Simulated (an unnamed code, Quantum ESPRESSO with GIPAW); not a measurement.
# From a shielding tensor to span, skew and asymmetry: 17O in PbO (Litharge)

A GIPAW calculation (PBE, plane-wave PAW, Quantum ESPRESSO with GIPAW in a patched development version; no macroscopic shape term) gives this shielding tensor, in ppm and Cartesian axes, for one O site of PbO (Litharge) (atom 3; bound to Pb4; site symmetry -4m2):

```
   -115.30        0.00        0.00
      0.00     -115.30        0.00
      0.00        0.00     -144.68
```

The cell is the P4/nmm form of a database entry, atoms relaxed, static and at 0 K, with no spin-orbit coupling beside its heavy atoms.

**Task.** Find the isotropic shielding, the principal values, span and skew, and the reduced anisotropy and asymmetry.

1. The isotropic value is a third of the trace: (-115.30 − 115.30 − 144.68) / 3 = -125.1 ppm.

2. Line positions depend to first order on the symmetric part alone, (σ + σᵀ)/2, which here differs from the tensor by rounding at most. Less the isotropic value it is

```
      9.79        0.00        0.00
      0.00        9.79        0.00
      0.00        0.00      -19.59
```

3. For this traceless matrix D, let p = tr(D²)/6 = 95.91 and q = det(D)/2 = -939.3. With φ = arccos(q / p^(3/2)) / 3 = 60.00°, the eigenvalues are 2√p cos(φ + 120°·m): 9.8, 9.8 and -19.6. So σ11 = -144.7, σ22 = -115.3 and σ33 = -115.3 ppm.

4. Span Ω = σ33 − σ11 = 29.4 ppm. Skew κ = 3(σ_iso − σ22)/Ω = -1.00.

5. In the Haeberlen order, zz is the value farthest from σ_iso (-144.7), yy the nearest (-115.3). The reduced anisotropy is σ_zz − σ_iso = -19.6 ppm and η = (σ_yy − σ_xx)/(σ_zz − σ_iso) = 0.00. η = 0 and κ = ±1 follow from the axis through the site.

6. From the shielding alone, a static powder pattern of a rigid site is 29.4 ppm wide, with its peak 0.0 ppm from the most shielded edge; the quadrupolar coupling of this nucleus reshapes it and can swamp it.

Wall times in the study that this comes from, which may hold more runs than are used here (PBE, PbO, 4 atoms, k-mesh 11×11×9, cutoff 55 Ry), all on 4 MPI ranks of Arm Neoverse V1, shared host:

| program | run | wall time |
| --- | --- | --- |
| Quantum ESPRESSO's pw.x | SCF | 2.1 min |
| Quantum ESPRESSO's gipaw.x | NMR shieldings | 20 min |

Each time is that of one step. Some steps read the files of earlier runs, which need not all be listed here.

[Banner, clock, file and message-heading lines were taken out of the pw.x and gipaw.x logs.]

[Logs are printed without paths, hosts, clocks, repeated set-up lines and the standing remarks that a program may print on its own settings, such as how far it seeks lower states.]

[Hosts, paths, dates, database ids (printed as entryN), source tags and the programs' standing remarks are cut or masked in the printed files.]

[This study's Quantum ESPRESSO runs used a patched development version (8.0dev).]
